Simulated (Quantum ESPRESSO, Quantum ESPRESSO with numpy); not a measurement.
## CaC2: polar coupling, polarons and model mobilities

Estimate the carrier mobilities of CaC2 from masses, dielectric constants, phonons and deformation potentials. The cell was relaxed beforehand at this level; its volume lies 4.2 % under that of the starting entry.

Method: DFT PBEsol, scalar-relativistic, plane waves, PseudoDojo stringent norm-conserving pseudopotentials, in Quantum ESPRESSO 7.5.

### Step 1. Set-up

Symmetry: Immm, No. 71, orthorhombic system. Conventional cell: a = 3.731 Å, b = 4.846 Å, c = 5.261 Å, α = 90.00°, β = 90.00°, γ = 90.00°. Nearest to Ca lie 8 C at 2.59 to 2.70 Å. Nearest to C lie 1 C at 1.26 Å and 4 Ca at 2.59 to 2.70 Å. Farther neighbours are not listed.

### Step 2. Ground state

The self-consistent density of the unstrained cell, on which its band runs build.

scf.in

```
&CONTROL
  calculation = 'scf'
  prefix      = 'x'
  outdir      = './tmp'
  pseudo_dir  = './pseudo'
  tprnfor     = .true.
  tstress     = .true.
/
&SYSTEM
  ibrav       = 0
  nat         = 3
  ntyp        = 2
  ecutwfc     = 82.0
  occupations = 'fixed'
  nbnd        = 11
/
&ELECTRONS
  conv_thr         = 1.0d-12
  mixing_beta      = 0.7
  electron_maxstep = 100
/
ATOMIC_SPECIES
 Ca     40.0780  Ca.upf
 C      12.0110  C.upf
CELL_PARAMETERS angstrom
    -1.865517651    2.422785114    2.630573866
     1.865517651   -2.422785114    2.630573866
     1.865517651    2.422785114   -2.630573866
ATOMIC_POSITIONS crystal
 Ca     0.000000000   0.000000000   0.000000000
 C      0.370160565   0.500000000   0.870160565
 C      0.629839435   0.500000000   0.129839435
K_POINTS automatic
 8 8 8 0 0 0
```

Command:

```sh
$ OMP_NUM_THREADS=1 mpirun -n 4 pw.x -nk 4 -in scf.in > scf.out
```

The log of the run:

```text
Program PWSCF v.7.5

     This program is part of the open-source Quantum ESPRESSO suite
     for quantum simulation of materials; please cite
         "P. Giannozzi et al., J. Phys.:Condens. Matter 21 395502 (2009);
         "P. Giannozzi et al., J. Phys.:Condens. Matter 29 465901 (2017);
         "P. Giannozzi et al., J. Chem. Phys. 152 154105 (2020);
     in publications or presentations arising from this work. More details at

     Message from routine setup:
[...]
Total force =     0.000024     Total SCF correction =     0.000000

     Computing stress (Cartesian axis) and pressure

          total   stress  (Ry/bohr**3)                   (kbar)     P=       -0.23
  -0.00000149  -0.00000000  -0.00000000           -0.22       -0.00       -0.00
  -0.00000000  -0.00000161  -0.00000000           -0.00       -0.24       -0.00
  -0.00000000  -0.00000000  -0.00000155           -0.00       -0.00       -0.23

     Writing all to output data dir ./tmp/x.save/ :
     XML data file, charge density, pseudopotentials, collected wavefunctions

   JOB DONE.
[key lines of the parts left out:]
!    total energy              =    -101.28932228 Ry
convergence has been achieved in  12 iterations
```

Wall time 32 s (4 MPI ranks of Arm Neoverse V1, shared host); peak memory 0.09 GiB; 2.1 min of CPU time.

This step gave:

```yaml
free_energy: -1378.1114 eV
energy_per_atom: -459.3705 eV
volume_per_atom: 15.85 Å³
pressure: -0.02300 GPa
gap_on_the_ground_state_mesh: 2.142 eV
```

At this level the gap is 2.14 eV on the k-mesh of the self-consistent run, which can miss the band edges.

### Step 3. Effective masses

The curvature is taken from levels at small steps around each extremum, in 13 directions and at two step lengths.

bands.in

```
&CONTROL
  verbosity = 'high'
  calculation = 'bands'
  prefix      = 'x'
  outdir      = './tmp'
  pseudo_dir  = './pseudo'
/
&SYSTEM
  nbnd = 18
  ibrav       = 0
  nat         = 3
  ntyp        = 2
  ecutwfc     = 82.0
  occupations = 'fixed'
/
&ELECTRONS
  diago_full_acc = .true.
  diago_thr_init = 1.0d-9
  conv_thr         = 1.0d-12
  mixing_beta      = 0.7
  electron_maxstep = 100
/
ATOMIC_SPECIES
 Ca     40.0780  Ca.upf
 C      12.0110  C.upf
CELL_PARAMETERS angstrom
    -1.865517651    2.422785114    2.630573866
     1.865517651   -2.422785114    2.630573866
     1.865517651    2.422785114   -2.630573866
ATOMIC_POSITIONS crystal
 Ca     0.000000000   0.000000000   0.000000000
 C      0.370160565   0.500000000   0.870160565
 C      0.629839435   0.500000000   0.129839435
K_POINTS crystal
 212
   0.000000000  0.000000000  0.000000000 1
  -0.002375251  0.002375251  0.002375251 1
   0.003084786 -0.003084786  0.003084786 1
   0.003349351  0.003349351 -0.003349351 1
   0.000501717 -0.000501717  0.003860829 1
  -0.003860829  0.003860829 -0.000501717 1
   0.000688793  0.004047905 -0.000688793 1
  -0.004047905 -0.000688793  0.004047905 1
      [... 204 more points cut here ...]
```

Command:

```sh
$ OMP_NUM_THREADS=1 mpirun -n 4 pw.x -nk 4 -in bands.in > bands.out
```

The log of the run:

```text
[banner, memory and clock lines left out]
Program PWSCF v.7.5

     Atomic positions and unit cell read from directory:
     ./tmp/x.save/

     Message from routine setup:
     using ibrav=0 with symmetry is DISCOURAGED, use correct ibrav instead

     G-vector sticks info

     bravais-lattice index     =            0
     lattice parameter (alat)  =       7.6224  a.u.
     unit-cell volume          =     320.9382 (a.u.)^3
     number of atoms/cell      =            3
     number of atomic types    =            2
     number of electrons       =        18.00
[...]
-33.7096 -14.8129 -14.8066 -14.6856  -7.8313   2.2546   2.2943   4.0306
[...]
15.6856  15.6978

          k = 0.0000 0.0051 0.0000 (  3965 PWs)   bands (ev):

[...]
15.6853  15.6978

          k =-0.0000 0.0000 0.0051 (  3969 PWs)   bands (ev):

[...]
15.6862  15.6976

     [... levels at further points cut ...]
          k = 0.0111-0.0111-0.0111 (  3974 PWs)   bands (ev):

   -33.7096 -14.8130 -14.8068 -14.6858  -7.8302   2.1932   2.3539   4.0274
     4.2780   6.7337   8.0934  10.2372  10.5236  11.2133  13.7673  14.8680
    15.6784  15.7069

     XML data file, pseudopotentials, collected wavefunctions
```

Run time: 52 s. Hardware: 4 MPI ranks; peak memory 0.08 GiB; 3.4 min of CPU time.

This step gave:

* gap: 2.130 eV
* least direct gap at the extrema: 2.447 eV

Principal masses from central differences at 0.008 and 0.03 1/Å; none where several bands meet, where no mass tensor could be fitted or where the gap at the point is too small for a parabola; 0.04 and 0.08 1/Å away from Γ, extrapolated to zero step, since the plane-wave count jumps with k. Band extrema:

```csv
band,point,k1,k2,k3,valleys in the zone,degeneracy,E - E_VBM (eV),direct gap there (eV),m1 (m_e),m2 (m_e),m3 (m_e),DOS mass of one valley (m_e),conductivity mass (m_e),non-parabolicity (1/eV)
conduction,Γ,0,0,0,1,1,2.13,2.447,0.385,0.571,1.35,0.666,0.589,-
conduction,T,0,0,-0.5,2,1,2.417,3.217,0.376,0.392,2.61,0.727,0.536,-
valence,Γ-Y_0 0.57,0.2653,-0.2653,0.2653,2,1,0,4.23,0.519,1.8,2.63,1.35,1.05,-
valence,Γ,0,0,0,1,1,-0.3169,2.447,0.884,1.64,2.02,1.43,1.34,-
```

The refined gap is 2.130 eV, 12 meV under the value on the ground-state mesh, which misses an extremum.

### Step 4. Deformation potentials

Levels of different cells share no zero. Differences between bands need none; single edges are taken against the potential at the nuclei and a deep semicore band.

This step: DFT PBEsol, scalar-relativistic, plane waves, PseudoDojo stringent norm-conserving pseudopotentials (Quantum ESPRESSO with numpy post-processing).

This step gave:

```yaml
modulus_for_uniform_scaling_voigt: 64.2 GPa
conduction_volume_potential: 6.937 eV, from the deepest semicore band
valence_volume_potential: 3.894 eV, from the deepest semicore band
longitudinal_constants: 111, 149.3, 128.3 GPa, along x, y and z of the run's Cartesian frame, ions relaxed
effective_acoustic_potentials: 7.26, 4.14 eV, electrons and holes, as the scattering model takes them: the volume part, with a shear part where a uniaxial potential or b and d were obtained; below cubic symmetry the r.m.s. over the strain directions that were run, each counted once
bulk_modulus: 61.9 GPa
volume_deformation_potential_of_the_gap: 3.043 eV, dE_gap/dlnV
pressure_coefficient_of_the_gap: -52.9 meV/GPa
```

Central differences at +-0.01; hydro per unit volume strain; mean over a degenerate set; potential at the nuclei: smooth potential under a Gaussian of 0.2 Å, mean over atoms; neither reference gives absolute potentials. Deformation, by row:

```csv
strain,band,point,kx (Å⁻¹),ky (Å⁻¹),kz (Å⁻¹),"dE/d(strain), from the electrostatic potential at the nuclei (eV)",the same from the deepest semicore band (eV),lowest branch less the mean (eV),highest branch less the mean (eV)
hydro,conduction,Γ,0,0,0,4.434,6.937,-,-
hydro,conduction,T,-0.842,0.648,0,4.164,6.667,-,-
hydro,valence,Γ-Y_0 0.57,0,-0.688,0,1.391,3.894,-,-
xx,conduction,Γ,0,0,0,5.935,8.114,-,-
xx,conduction,T,-0.842,0.648,0,3.292,5.471,-,-
xx,valence,Γ-Y_0 0.57,0,-0.688,0,3.388,5.566,-,-
yy,conduction,Γ,0,0,0,1.409,3.947,-,-
yy,conduction,T,-0.842,0.648,0,5.624,8.162,-,-
yy,valence,Γ-Y_0 0.57,0,-0.688,0,-0.409,2.128,-,-
zz,conduction,Γ,0,0,0,5.961,8.748,-,-
zz,conduction,T,-0.842,0.648,0,3.58,6.367,-,-
zz,valence,Γ-Y_0 0.57,0,-0.688,0,1.201,3.989,-,-
```

One per cent more volume, by uniform scaling, moves the gap of 2.13 eV by +30 meV.

### Step 5. Zone-centre phonons and dielectric response

Polar scattering is set by the two dielectric constants and the longitudinal optical modes, which linear response at the zone centre gives.

This step: DFT PBEsol, scalar-relativistic, plane waves, PseudoDojo stringent norm-conserving pseudopotentials (Quantum ESPRESSO 7.5).

ph.in

```
phonons
&INPUTPH
  prefix = 'x'
  outdir = './tmp'
  fildyn = 'g.dyn'
  tr2_ph = 1.0d-16
  epsil  = .true.
/
0.000000000 0.000000000 0.000000000
```

scf.in is that of step 2.

Command:

```sh
$ OMP_NUM_THREADS=1 mpirun -n 4 ph.x -nk 4 -in ph.in > ph.out
```

The log of the run:

```text
[banner, memory and clock lines left out]
Program PHONON v.7.5

     ./tmp/x.save/

     IMPORTANT: XC functional enforced from input :
     Exchange-correlation= PBESOL
                           (   1   4  10   8   0   0   0)
     Any further DFT definition will be discarded
     Please, verify this is what you really want

     G-vector sticks info

     Reading collected, re-writing distributed wavefunctions in ./tmp/

     Number and degeneracy of irreps per q-point
       N         xq(1)         xq(2)         xq(3)   N irreps
[...]
Mode symmetry, D_2h (mmm)  point group:

     freq (   1-   1) =        -17.1  [cm-1]   --> B_1u            I
     freq (   2-   2) =        -17.0  [cm-1]   --> B_2u            I
     freq (   3-   3) =        -17.0  [cm-1]   --> B_3u            I
     freq (   4-   4) =        221.0  [cm-1]   --> B_1g            R
     freq (   5-   5) =        259.6  [cm-1]   --> B_3u            I
     freq (   6-   6) =        264.1  [cm-1]   --> B_2u            I
     freq (   7-   7) =        277.9  [cm-1]   --> B_1u            I
     freq (   8-   8) =        315.0  [cm-1]   --> B_2g            R
     freq (   9-   9) =       1882.4  [cm-1]   --> A_g             R
```

Elapsed: 11 min, on 4 MPI ranks; peak memory 0.15 GiB; 46 min of CPU time.

ε∞:

```
3.59 0.00 0.00
0.00 4.66 0.00
0.00 0.00 3.88
```

Born charge (rows field, columns displacement), before the sum rule (e), principal values of the symmetric part by kind of site:

```csv
atom,atoms with these values,low,middle,high,mean
Ca1,1,2.22,2.35,2.46,2.34
C2,2,-1.23,-1.17,-1.11,-1.17
```

In full for C2:

```
-1.11  0.00  0.00
 0.00 -1.17  0.00
 0.00  0.00 -1.23
```

Normalised displacements of the dynamical-matrix file; no sum rule. Modes at Γ, with each element's share of the kinetic energy (negative means imaginary):

```csv
mode,frequency (cm⁻¹),symmetry,Ca %,C %
1,-17.1,B_1u I,63,37
2,-17.0,B_2u I,63,37
3,-17.0,B_3u I,63,37
4,221.0,B_1g R,0,100
5,259.6,B_3u I,37,63
6,264.1,B_2u I,37,63
7,277.9,B_1u I,37,63
8,315.0,B_2g R,0,100
9,1882.4,A_g R,0,100
```

Displacements in mode 1 (-17.1 cm⁻¹), the largest set to 1:
```
Ca1 0.00 0.00 1.00
C2  0.00 0.00 0.99
C3  0.00 0.00 0.99
```

Displacements in mode 6 (264.1 cm⁻¹), the largest set to 1:
```
Ca1 -0.60  0.00  0.00
C2   1.00  0.00  0.00
C3   1.00  0.00  0.00
```

The three lowest modes stand at up to 17 cm⁻¹ in size, where pure translations would give zero.

### Step 6. Modes, infrared intensities and the static constant

The dynamical matrix is diagonalised with the sum rule, and the modes' dipoles give the ionic part of the static constant.

dynmat.in

```
&INPUT
  fildyn = 'g.dyn'
  asr    = 'simple'
  fileig = 'dynmat.eig'
  lperm  = .true.
/
```

Command:

```sh
$ dynmat.x -in dynmat.in > dynmat.out
```

The log of the run:

```text
[banner, memory and clock lines left out]
Program DYNMAT v.7.5

     Reading Dynamical Matrix from file g.dyn
     ...Force constants read
     ...epsilon and Z* read
     A direction for q was not specified:TO-LO splitting will be absent

     Polarizability (A^3 units)
     multiply by 0.496312 for Clausius-Mossotti correction
         9.791791   -0.000000   -0.000000
        -0.000000   13.863278    0.000000
        -0.000000    0.000000   10.912180

     IR activities are in (D/A)^2/amu units

# mode   [cm-1]    [THz]      IR
    1     -0.00   -0.0000    0.0000
[...]
... with zone-center polar mode contributions
[...]
0.000000   10.279165   -0.000000
        -0.000000   -0.000000    9.246986

00     0.000000   0.000000   )
 ( -0.000000   0.000000    -0.000000   0.000000    -0.707107   0.000000   )
 ( -0.000000   0.000000    -0.000000   0.000000     0.707107   0.000000   )
     freq (    9) =      56.431817 [THz] =    1882.362809 [cm-1]
 ( -0.000000   0.000000     0.000000   0.000000     0.000000   0.000000   )
 ( -0.000000   0.000000     0.707107   0.000000    -0.000000   0.000000   )
 (  0.000000   0.000000    -0.707107   0.000000     0.000000   0.000000   )
 **************************************************************************
```

Run time: 0.46 s. Hardware: 1 thread; peak memory 0.15 GiB.

Unit eigenvectors of the mass-weighted matrix after the sum rule; no LO-TO term. Modes at Γ, with each element's share of the kinetic energy:

```csv
mode,frequency (cm⁻¹),symmetry,Ca %,C %
1,0.0,B_1u I,63,37
2,0.0,B_2u I,63,37
3,0.0,B_3u I,63,37
4,221.0,B_1g R,0,100
5,259.9,B_3u I,37,63
6,264.5,B_2u I,37,63
7,278.2,B_1u I,37,63
8,315.0,B_2g R,0,100
9,1882.4,A_g R,0,100
```

Displacements in mode 4 (221.0 cm⁻¹), the largest set to 1:
```
Ca1  0.00  0.00  0.00
C2   1.00  0.00  0.00
C3  -1.00  0.00  0.00
```

Displacements in mode 7 (278.2 cm⁻¹), the largest set to 1:
```
Ca1  0.00  0.00  0.60
C2   0.00  0.00 -1.00
C3   0.00  0.00 -1.00
```

Each mode apart, no LO-TO term. Lines of the infrared spectrum (strongest = 100):

```csv
position (cm⁻¹),label,"IR intensity, relative"
221,B_1g R,0.0
260,B_3u I,91
264,B_2u I,82
278,B_1u I,100
315,B_2g R,0.0
1882,A_g R,0.0
```

ε₀ (ions relaxed, fixed cell):

```
 8.44  0.00  0.00
 0.00 10.28  0.00
 0.00  0.00  9.25
```

The highest mode in this list at Γ, 1882.4 cm⁻¹, is mostly motion of C (100 % of the kinetic energy). The infrared spectrum is led by the line at 278 cm⁻¹ (B_1u I), followed by 260 (B_3u I) and 264 (B_2u I).

### Step 7. Zone-centre modes with the field of longitudinal waves

dynmat.in

```
&INPUT
  fildyn = 'g.dyn'
  asr    = 'simple'
  fileig = 'dynmat.eig'
  q(1)   = 1.0
  q(2)   = 0.0
  q(3)   = 0.0
/
```

Command:

```sh
$ dynmat.x -in dynmat.in > dynmat.out
```

The log of the run:

```text
[banner, memory and clock lines left out]
Program DYNMAT v.7.5

     Reading Dynamical Matrix from file g.dyn
     ...Force constants read
     ...epsilon and Z* read

     Polarizability (A^3 units)
     multiply by 0.496312 for Clausius-Mossotti correction
         9.791791   -0.000000   -0.000000
        -0.000000   13.863278    0.000000
        -0.000000    0.000000   10.912180

     IR activities are in (D/A)^2/amu units

# mode   [cm-1]    [THz]      IR
    1     -0.00   -0.0000    0.0000
    2      0.00    0.0000    0.0000
    3      0.00    0.0000    0.0000
[...]
freq (    7) =       9.442354 [THz] =     314.963030 [cm-1]
 ( -0.000000   0.000000    -0.000000   0.000000     0.000000   0.000000   )
 (  0.000000   0.000000     0.000000   0.000000    -0.707107   0.000000   )
 ( -0.000000   0.000000     0.000000   0.000000     0.707107   0.000000   )
     freq (    8) =      12.164497 [THz] =     405.763939 [cm-1]
[...]
freq (    9) =      56.431817 [THz] =    1882.362809 [cm-1]
[...]
( -0.000000   0.000000     0.707107   0.000000     0.000000   0.000000   )
 ( -0.000000   0.000000    -0.707107   0.000000    -0.000000   0.000000   )
 **************************************************************************
```

Run time: 0.45 s. Hardware: 1 thread; peak memory 0.15 GiB.

### Step 8. Zone-centre modes with the field of longitudinal waves

dynmat.in

```
&INPUT
  fildyn = 'g.dyn'
  asr    = 'simple'
  fileig = 'dynmat.eig'
  q(1)   = 0.0
  q(2)   = 0.0
  q(3)   = 1.0
/
```

Command:

```sh
$ dynmat.x -in dynmat.in > dynmat.out
```

The log of the run:

```text
[banner, memory and clock lines left out]
Program DYNMAT v.7.5

     Reading Dynamical Matrix from file g.dyn
     ...Force constants read
     ...epsilon and Z* read

     Polarizability (A^3 units)
     multiply by 0.496312 for Clausius-Mossotti correction
         9.791791   -0.000000   -0.000000
        -0.000000   13.863278    0.000000
        -0.000000    0.000000   10.912180

     IR activities are in (D/A)^2/amu units

# mode   [cm-1]    [THz]      IR
    1     -0.00   -0.0000    0.0000
    2      0.00    0.0000    0.0000
    3      0.00    0.0000    0.0000
[...]
freq (    7) =       9.442354 [THz] =     314.963030 [cm-1]
 ( -0.000000   0.000000     0.000000   0.000000     0.000000   0.000000   )
 (  0.000000   0.000000    -0.000000   0.000000    -0.707107   0.000000   )
 (  0.000000   0.000000    -0.000000   0.000000     0.707107   0.000000   )
     freq (    8) =      12.871572 [THz] =     429.349421 [cm-1]
[...]
freq (    9) =      56.431817 [THz] =    1882.362809 [cm-1]
[...]
( -0.000000   0.000000    -0.707107   0.000000     0.000000   0.000000   )
 (  0.000000   0.000000     0.707107   0.000000    -0.000000   0.000000   )
 **************************************************************************
```

Elapsed: 0.45 s, on 1 thread; peak memory 0.15 GiB.

(Part 1 of 2 ends here.)

[Launcher and loader lines and one remark on files are left out of these logs.]

[Logs are printed without paths, hosts, clocks, repeated set-up lines and the standing remarks that a program may print on its own settings, such as how far it seeks lower states.]

[Hosts, paths, dates, database ids (printed as entryN), source tags and the programs' standing remarks are cut or masked in the printed files.]
